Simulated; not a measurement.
# Angle-resolved view of the (111) face of fcc Ir (6-atom slab), part 2 of 3

How far below the vacuum do the levels of the (111) face of fcc Ir (6-atom slab) lie, and where along the normal do they sit? Spin–orbit coupling is left out of the bands unless a step names it.

What experiments report for this system:
- Work function, clean Ir(111): 5.79 eV (monochromatic two-photon photoemission, low-energy cutoff; clean Ir(111) single-crystal surface). “Trapping Surface Electrons on Graphene Layers and Islands”, 2011, arxiv:1109.1948.
- Band energy, STS peak on bare Ir(111), attributed to Ir surface state, relative to Fermi level: -0.4 eV (STS; bare Ir(111) surface; STS peak only reminiscent of the Ir surface state, tentative assignment; not momentum resolved; bare Ir area on a borophene sample). “Unidirectional Nano-Modulated Binding and Electron Scattering in Epitaxial Borophene”, 2023, arxiv:2312.01719.
- Work function, clean Ir(111): 5.7 eV (clean metal surface, literature; Literature value; table row is inconsistent (5.70 minus 0.8 is not the listed 5.10), so a misprint is possible). Quoted in “Low-Energy Electron Reflectivity of Graphene on Copper and other Substrates”, 2013, arxiv:1303.2904.

DFT, PBEsol, plane-wave PAW, default files, scalar-relativistic.

So far, work function, upper face (eV): step 2 (relaxing the atoms) 5.62.

## (3) Bands by layer (continued)

A(k,E), top over k along the path and E. Zero: Fermi level.

Ten even steps from '_' (0.06 eV⁻¹) to '@' (3.80 eV⁻¹), each cell a mean:
```
==::..__..--++::::--::..::::....::....--++==--==::--========
--::::..__..==--......--==--::::::..::++++::--::--::::::::--
__....::::..::------::======--::..::====--::..__::::::::____
......::------::----==**++++++----------::--......--..::::..
==------::::----::--++++++++++==--------::::::::....::..::--
::::..::::..::--======::..::--==------..::....__....::....::
::::::....::::==++==..______..--====--::::....::::::::--::::
__......::::--====--..........::++==::--::..::::::....--::__
----::::::--========++--::--====++**++--..::..........::----
##******--::..::==****%%%%%%**##**==++------::::::::----==##
......----....--++##%%######%%##++====----::::::::::----::::
::::::::--==++==----**@@@@@@**==----::------::::::--::::::::
--::::::--====--::--==========--::::::::::::::::::..::::::--
....--====----::------......::----::::::..............::::..
--------::::------::__________..----::..________......::::--
++++==----------::______________..::......________..::--==++
++++==========::__________________..................::==++++
====--::::::--::__________________..::--::..____..::------==
------==--::..::..________________::------------------==----
__..::::::..__..--..____________::::..::::--------::--::..__
________......__..--__________::::__....::::::::----::..____
__________..__..__..--..__..--::__......::--------::..______
```
Columns: k along the path (Å⁻¹) from 0 to 3.66; rows upwards: E (eV) from -7.7 to 0.353.

A(k,E), middle over k along the path and E. Zero: Fermi level.

Ten even steps from '_' (0.04 eV⁻¹) to '@' (5.01 eV⁻¹), each cell a mean:
```
::..______::::..........__....__..____..==--........::::::::
....______..::....__..::::::..::......--==..................
____________........................::--::..____....__..____
__________....::..::::--::--::::::::::--................____
............::::....::==**==::::....--::........____........
==--------::::::::::--::..::--::::::--....______..__....::==
------::::::::----::..______..::::--::............::....::--
__....::::::::::--..__......__..--::......................__
________....::::--::::......::::----....__..............____
____....____..::==++--::::::--++==----::::::....::::--..____
____________..::==++##**++++##**======----::::........::..__
------::..::::::::--++%%@@@@**----::::--==----::::::....----
==--::::==--::..::--==++****==--....::::................::==
....::------::::----==::..::--==--::::::....................
....::--::::----==--..______..::----::______........::::::..
------::----::----..____________::::......__________::------
====----------::__________________....____............::--==
==--::..::----..__________________..::::..________....::--==
++==----::......__________________..................::----++
..::--==::..__....________________......::........::--::::..
______..--....__..______________........::------------::____
__________::______..__________..........::::::::::--::______
```
Columns: k along the path (Å⁻¹) from 0 to 3.66; rows upwards: E (eV) from -7.7 to 0.353.

Peaks of A(k,E) at the labelled points: for each region the eleven nearest the zero at most, each over 6 % of that point's highest, and the highest may be left out; weight and spread sum the levels within three half widths or 0.3 eV, so near peaks share levels. Peaks of the spectral function, the first 40 of 64 rows:

| point | weight on | E (eV) | A (1/eV) | weight near the peak | rms spread of levels (eV) |
| --- | --- | --- | --- | --- | --- |
| K | total | -6.4 | 7.226 | 3 | 0.013 |
| K | total | -5.94 | 7.882 | 7 | 0.307 |
| K | total | -5.5 | 8.037 | 8 | 0.308 |
| K | total | -5.18 | 5.848 | 5 | 0.169 |
| K | total | -4.18 | 6.259 | 4 | 0.153 |
| K | total | -3.06 | 8.824 | 4 | 0.013 |
| K | total | -1.82 | 6.5 | 3 | 0.041 |
| K | total | -1.28 | 4.938 | 2 | 0 |
| K | total | 0.02 | 5.376 | 3 | 0.136 |
| K | top | -6.4 | 1.709 | 0.659 | 0.012 |
| K | top | -5.94 | 2.734 | 2.129 | 0.271 |
| K | top | -5.5 | 2.45 | 2.837 | 0.326 |
| K | top | -5.16 | 2.352 | 1.746 | 0.174 |
| K | top | -4.18 | 1.633 | 1.014 | 0.152 |
| K | top | -3.06 | 4.278 | 1.98 | 0.013 |
| K | top | -1.84 | 1.394 | 0.553 | 0.021 |
| K | top | -1.28 | 2.146 | 0.933 | 0 |
| K | top | 0.02 | 2.15 | 1.261 | 0.136 |
| K | top | 0.3 | 1.776 | 2.022 | 0.24 |
| K | middle | -6.4 | 3.805 | 1.679 | 0.013 |
| K | middle | -5.94 | 2.41 | 2.74 | 0.354 |
| K | middle | -5.5 | 3.134 | 2.323 | 0.253 |
| K | middle | -4.18 | 2.993 | 1.971 | 0.153 |
| K | middle | -1.8 | 3.773 | 1.895 | 0.044 |
| K | middle | 0.04 | 1.079 | 1.784 | 0.185 |
| Γ | total | -3.8 | 13.58 | 11 | 0.202 |
| Γ | total | -3.12 | 9.578 | 5 | 0.145 |
| Γ | total | -2.38 | 2.969 | 1 | 0 |
| Γ | total | -1.24 | 9.735 | 6 | 0.142 |
| Γ | total | -0.98 | 6.594 | 6 | 0.142 |
| Γ | total | -0.28 | 6.691 | 4 | 0.15 |
| Γ | top | -3.88 | 4.219 | 3.466 | 0.22 |
| Γ | top | -3.12 | 4.133 | 2.26 | 0.145 |
| Γ | top | -2.38 | 0.971 | 0.311 | 0 |
| Γ | top | -1.22 | 2.684 | 1.866 | 0.149 |
| Γ | top | -0.96 | 2.446 | 1.866 | 0.149 |
| Γ | top | -0.3 | 2.335 | 1.481 | 0.163 |
| Γ | top | 0 | 1.598 | 1.481 | 0.163 |
| Γ | middle | -4.22 | 3.703 | 2.735 | 0.153 |
| Γ | middle | -3.74 | 5.69 | 3.866 | 0.142 |

The DOS has structure finer than the step of the table below, so its rows give means over 0.5 eV, whole bins alone (the curve runs from -12.8 to 0.075 eV). Peaks (eV: height): total -3.73: 10.9, -3.02: 10.6, -2.02: 8.11, -1.12: 8.22; Ir 5d -3.73: 9.96, -3.02: 9.77, -2.02: 7.47, -1.12: 7.54; Ir 6s -8.93: 0.916, -8.32: 1.24, -7.83: 1.51, -7.42: 1.60; Ir 6p* -3.62: 0.280, -2.92: 0.301, -1.12: 0.272, -0.42: 0.277.

* holds the states left over by the projection beside any projected weight of its own. DOS against E, zero at the Fermi level; means over each step; values in states/eV/cell:

```csv
E (eV),total,Ir 5d,Ir 6s,Ir 6p*
-12.0,0,0,0,0
-11.5,3.4e-4,0,3.4e-4,1.6e-6
-11.0,0.0908,1.7e-4,0.0900,5.8e-4
-10.5,0.205,0.00149,0.201,0.00222
-10.0,0.379,0.00743,0.366,0.00592
-9.5,0.475,0.0197,0.446,0.00937
-9.0,0.716,0.0674,0.632,0.0160
-8.5,0.943,0.183,0.738,0.0210
-8.0,2.41,1.24,1.13,0.0330
-7.5,4.61,3.12,1.43,0.0557
-7.0,5.89,4.69,1.13,0.0690
-6.5,7.21,6.19,0.914,0.100
-6.0,5.19,4.70,0.397,0.0936
-5.5,5.67,5.33,0.198,0.137
-5.0,6.15,5.75,0.247,0.154
-4.5,6.49,5.92,0.385,0.177
-4.0,8.23,7.55,0.456,0.224
-3.5,9.59,8.86,0.470,0.259
-3.0,9.22,8.41,0.521,0.283
-2.5,5.52,4.95,0.342,0.233
-2.0,7.15,6.53,0.380,0.241
-1.5,5.88,5.42,0.271,0.193
-1.0,6.99,6.40,0.350,0.240
-0.5,6.10,5.60,0.269,0.226
```

This run's widths, added to any smearing of the DOS itself: Gaussian 0.45 eV, Lorentzian 0.1 eV. Intensity against binding energy, zero at the Fermi level; values in % of the maximum within 13 eV:

```
binding energy (eV)  21.2 eV  60 eV  150 eV  1486.7 eV  8047.8 eV
               -1.0     1.02   1.02    1.03       1.01       1.01
               -0.5     2.92   2.94    2.94       2.90       2.89
                0.0     32.2   32.6    32.5       32.0       31.8
                0.5     62.6   62.9    63.0       62.1       61.8
                1.0     71.0   71.7    71.7       70.4       70.3
                1.5     64.7   63.8    64.7       64.5       64.4
                2.0     72.2   71.8    72.6       71.9       72.0
                2.5     63.8   64.9    64.8       63.2       63.4
                3.0     93.2   95.6    94.9       92.3       92.3
                3.5     99.6   98.2    99.7       99.4       99.3
                4.0     85.4   82.3    85.0       85.8       86.1
                4.5     68.1   64.9    67.5       68.6       68.9
                5.0     65.0   62.0    64.2       65.3       65.1
                5.5     60.3   58.0    59.7       60.5       60.2
                6.0     56.0   53.6    56.2       56.7       57.5
                6.5     66.5   63.3    67.8       68.0       70.7
                7.0     52.4   47.6    53.9       54.7       59.3
                7.5     35.1   31.4    37.9       37.8       44.0
                8.0     15.3   13.5    18.0       17.4       22.8
                8.5     3.83   3.34    6.00       5.12       8.92
                9.0     1.63   1.41    3.45       2.64       5.73
                9.5    0.853  0.733    2.20       1.59       3.87
               10.0    0.549  0.468    1.63       1.14       2.97
               10.5    0.361  0.313    1.00      0.722       1.83
               11.0    0.257  0.231   0.549      0.423      0.929
               11.5        -  0.182   0.231      0.216      0.283
               12.0        -  0.154   0.177      0.172      0.199
               12.5        -  0.133   0.149      0.146      0.164
```

Maxima picked by a test of local sharpness, so broad peaks and shoulders can be missing; peaks within 0.45 eV of a curve's cut are left out. Valence peaks, by row:

| photon energy (eV) | binding energy (eV) | height (% of the maximum within 13 eV) | main shell | its share (%) |
| --- | --- | --- | --- | --- |
| 21.2 | 6.45 | 67.01 | Ir 5d | 99.36 |
| 21.2 | 3.6 | 100 | Ir 5d | 99.32 |
| 21.2 | 2.05 | 72.46 | Ir 5d | 99.16 |
| 21.2 | 1.1 | 72.12 | Ir 5d | 99.19 |
| 60 | 6.45 | 63.98 | Ir 5d | 99.78 |
| 60 | 3.2 | 100 | Ir 5d | 99.88 |
| 60 | 2.05 | 72.13 | Ir 5d | 99.86 |
| 60 | 1.1 | 72.7 | Ir 5d | 99.86 |
| 150 | 6.45 | 68.28 | Ir 5d | 95.38 |
| 150 | 3.6 | 100 | Ir 5d | 98.15 |
| 150 | 3.2 | 99.83 | Ir 5d | 98.29 |
| 150 | 2.05 | 72.86 | Ir 5d | 98.04 |
| 150 | 1.1 | 72.78 | Ir 5d | 98.18 |
| 1487 | 6.45 | 68.38 | Ir 5d | 97.51 |
| 1487 | 3.6 | 100 | Ir 5d | 98.89 |
| 1487 | 2 | 72.18 | Ir 5d | 98.81 |
| 1487 | 1.1 | 71.57 | Ir 5d | 98.9 |
| 8048 | 6.45 | 70.99 | Ir 5d | 91.36 |
| 8048 | 3.6 | 100 | Ir 5d | 96.04 |
| 8048 | 2 | 72.23 | Ir 5d | 95.83 |
| 8048 | 1.1 | 71.4 | Ir 5d | 96.12 |

From the Fermi level. The planar mean, electrostatic potential by z:

```
z (Å)  planar mean, electrostatic potential (eV)
  0.0                                       5.61
  0.5                                       5.61
  1.0                                       5.61
  1.5                                       5.61
  2.0                                       5.61
  2.5                                       5.61
  3.0                                       5.61
  3.5                                       5.60
  4.0                                       5.54
  4.5                                       5.32
  5.0                                       4.43
  5.5                                      0.905
  6.0                                      -12.8
  6.5                                      -24.3
  7.0                                      -17.0
  7.5                                      -3.33
  8.0                                      -8.52
  8.5                                      -22.9
  9.0                                      -21.7
  9.5                                      -6.64
 10.0                                      -3.62
 10.5                                      -17.8
 11.0                                      -24.7
 11.5                                      -13.0
 12.0                                      -2.14
 12.5                                      -11.0
 13.0                                      -24.0
 13.5                                      -19.6
 14.0                                      -4.69
 14.5                                      -5.31
 15.0                                      -20.4
 15.5                                      -23.8
 16.0                                      -10.4
 16.5                                      -2.59
 17.0                                      -15.1
 17.5                                      -24.5
 18.0                                      -14.8
 18.5                                     -0.149
 19.0                                       4.23
 19.5                                       5.27
 20.0                                       5.53
 20.5                                       5.59
 21.0                                       5.61
 21.5                                       5.61
 22.0                                       5.61
 22.5                                       5.61
 23.0                                       5.61
 23.5                                       5.61
```

Shapes are the site's partial DOS without matrix elements, which overweights lines from ligand s bands. Table of intensity, Ir L-beta5 by emission energy less the core level's binding energy, zero at the Fermi level; read off at these points:

```
emission energy less the core level's binding energy (eV)  intensity, Ir L-beta5 (% of the unpolarised maximum)
                                                    -12.5                                                  14.0
                                                    -12.0                                                  15.9
                                                    -11.5                                                  18.1
                                                    -11.0                                                  20.8
                                                    -10.5                                                  24.1
                                                    -10.0                                                  28.1
                                                     -9.5                                                  33.0
                                                     -9.0                                                  38.8
                                                     -8.5                                                  45.6
                                                     -8.0                                                  53.1
                                                     -7.5                                                  61.1
                                                     -7.0                                                  68.9
                                                     -6.5                                                  76.3
                                                     -6.0                                                  83.0
                                                     -5.5                                                  88.7
                                                     -5.0                                                  93.5
                                                     -4.5                                                  97.1
                                                     -4.0                                                  99.4
                                                     -3.5                                                 100.0
                                                     -3.0                                                  98.8
                                                     -2.5                                                  95.9
                                                     -2.0                                                  91.4
                                                     -1.5                                                  85.6
                                                     -1.0                                                  78.5
                                                     -0.5                                                  70.4
                                                      0.0                                                  61.8
                                                      0.5                                                  53.2
                                                      1.0                                                  45.3
```

Sums over each group's atoms; left-over states aren't shared out by site. Site centres, by row:

```csv
group,element,shell,occupied states,centre of occupied part (eV),centre up to the window's top (eV)
layer 1,Ir,6s,1.006,-5.027,-4.965
layer 1,Ir,5d,7.815,-3.212,-3.109
layer 2,Ir,6s,0.9205,-6.86,-6.803
layer 2,Ir,5d,7.796,-4.064,-3.968
layer 3,Ir,6s,0.9481,-6.617,-6.592
layer 3,Ir,5d,7.812,-3.97,-3.905
middle,Ir,6s,0.9481,-6.617,-6.592
middle,Ir,5d,7.812,-3.97,-3.905
other layers,Ir,6s,1.927,-5.903,-5.841
other layers,Ir,5d,15.61,-3.638,-3.536
```

Window up to 0.1 eV. Shell moments, by row:

```csv
element,shell,occupied states an atom,centre of occupied part (eV),rms width of occupied part (eV),centre up to the window's top (eV),rms width up to the window's top (eV)
Ir,6s,0.9583,-6.139,2.706,-6.088,2.752
Ir,6p*,0.2384,-3.341,2.117,-3.272,2.151
Ir,5d,7.808,-3.749,2.132,-3.658,2.185
```

Shapes are the site's partial DOS without matrix elements, which overweights lines from ligand s bands. Emission peaks, by row:

```
      line  energy (eV)  height (%)
Ir L-beta5        -3.55         100
```

Recipe: projected DOS times atomic cross section and asymmetry factor (linear light, 0° from the polarisation), occupied states only, Fermi edge at 300 K, a Lorentzian width of 0.1 eV growing by 0 eV per eV of binding energy, and a resolution of 0.45 eV. Each atom is damped by exp[−depth/(λ cos θ)], θ = 0° from the normal, λ from the universal curve. Curves are cut 10 eV under the photon energy, above any shell that the free atom's threshold puts out of reach, or at the lower edge of the window: 11.2 eV at 21.2 eV, 12.8 eV at 60 eV, 12.8 eV at 150 eV, 12.8 eV at 1486.7 eV and 12.8 eV at 8047.8 eV. A star in tables and legends marks shells that hold the states left over by the projection (2.2 % of the filled ones), a stand-in for orbitals that the files don't project on. Matrix elements of the solid and inelastic losses aren't modelled, nor non-dipole terms, which matter above 3 keV.

Share of each shell in the spectrum's area (%), by photon energy:

```
shell  21.2 eV  60 eV  150 eV  1486.7 eV  8047.8 eV
Ir 6s      0.3    0.1     3.7        2.0        7.2
Ir 5d     99.2   99.8    96.2       97.8       92.3
```

Cross sections used, in Mb an electron:

```csv
shell,21.2 eV,60 eV,150 eV,1486.7 eV,8047.8 eV
Ir 6s,0.068,0.013,0.0068,2.9e-4,1.5e-5
Ir 5d,4.0,0.98,0.021,0.0021,3.2e-5
```

Regions along c: top from 14.2 to 21.5 Å, middle from 9.8 to 14.2 Å.

States with weight above 0.08 nearest the zero at K of the zone, within the window kept, -8.0 to 0.4 eV (levels that the program groups as degenerate share a row):

| E (eV) | weight, total | weight, top | weight, middle |
| --- | --- | --- | --- |
| -4.07 | 1.00 | 0.27 | 0.46 |
| -3.84 | 1.00 | 0.26 | 0.49 |
| -3.07 | 2.00 | 0.98 | 0.03 |
| -3.04 | 1.00 | 0.50 | 0.00 |
| -3.04 | 1.00 | 0.50 | 0.00 |
| -1.85 | 2.00 | 0.52 | 0.96 |
| -1.76 | 1.00 | 0.03 | 0.93 |
| -1.28 | 2.00 | 0.93 | 0.13 |
| 0.00 | 2.00 | 0.84 | 0.32 |
| 0.29 | 1.00 | 0.42 | 0.16 |

States with weight above 0.08 nearest the zero at Γ of the zone, within the window kept, -8.0 to 0.4 eV (levels that the program groups as degenerate share a row):

| E (eV) | weight, total | weight, top | weight, middle |
| --- | --- | --- | --- |
| -3.47 | 1.00 | 0.45 | 0.10 |
| -3.15 | 2.00 | 0.93 | 0.13 |
| -3.08 | 2.00 | 0.87 | 0.25 |
| -2.37 | 1.00 | 0.31 | 0.38 |
| -1.25 | 2.00 | 0.22 | 1.56 |
| -1.24 | 2.00 | 0.81 | 0.39 |
| -0.94 | 2.00 | 0.84 | 0.32 |
| -0.39 | 1.00 | 0.47 | 0.06 |
| -0.27 | 2.00 | 0.58 | 0.83 |
| 0.02 | 1.00 | 0.43 | 0.14 |

States with weight above 0.08 nearest the zero at M of the zone, within the window kept, -8.0 to 0.4 eV (levels that the program groups as degenerate share a row):

```
E (eV)  weight, total  weight, top  weight, middle
 -3.38           1.00         0.31            0.38
 -3.29           1.00         0.42            0.15
 -2.86           1.00         0.28            0.45
 -2.23           1.00         0.32            0.37
 -2.14           1.00         0.37            0.26
 -1.21           1.00         0.39            0.21
 -0.97           1.00         0.29            0.42
 -0.09           1.00         0.38            0.25
  0.18           1.00         0.46            0.08
  0.18           1.00         0.37            0.26
```

The largest force component on a free atom is 0.002 eV/Å, so the atoms are at rest for these settings too. At the Fermi level the DOS is 6.31 states/eV a cell, and on the broadened curves Ir 5d holds 93 % of the total there.

Run time: 10 s on 4 threads of Intel Xeon at 2.80GHz (Skylake/Cascade Lake), shared host (SCF, states at listed k-points and DOS, PBEsol, Ir, 6 atoms, k-mesh 18×18×1, cutoff 420 eV).

(Continued in part 3 of 3.)

[Logs are printed without paths, hosts, clocks, repeated set-up lines and the standing remarks that a program may print on its own settings, such as how far it seeks lower states.]

[Hosts, paths, dates, database ids (printed as entryN), source tags and the programs' standing remarks are cut or masked in the printed files.]

[Maps of the electrostatic potential energy from the program leave out the sawtooth potential of an applied field or a dipole correction, so their vacuum need not be flat; work functions include it.]
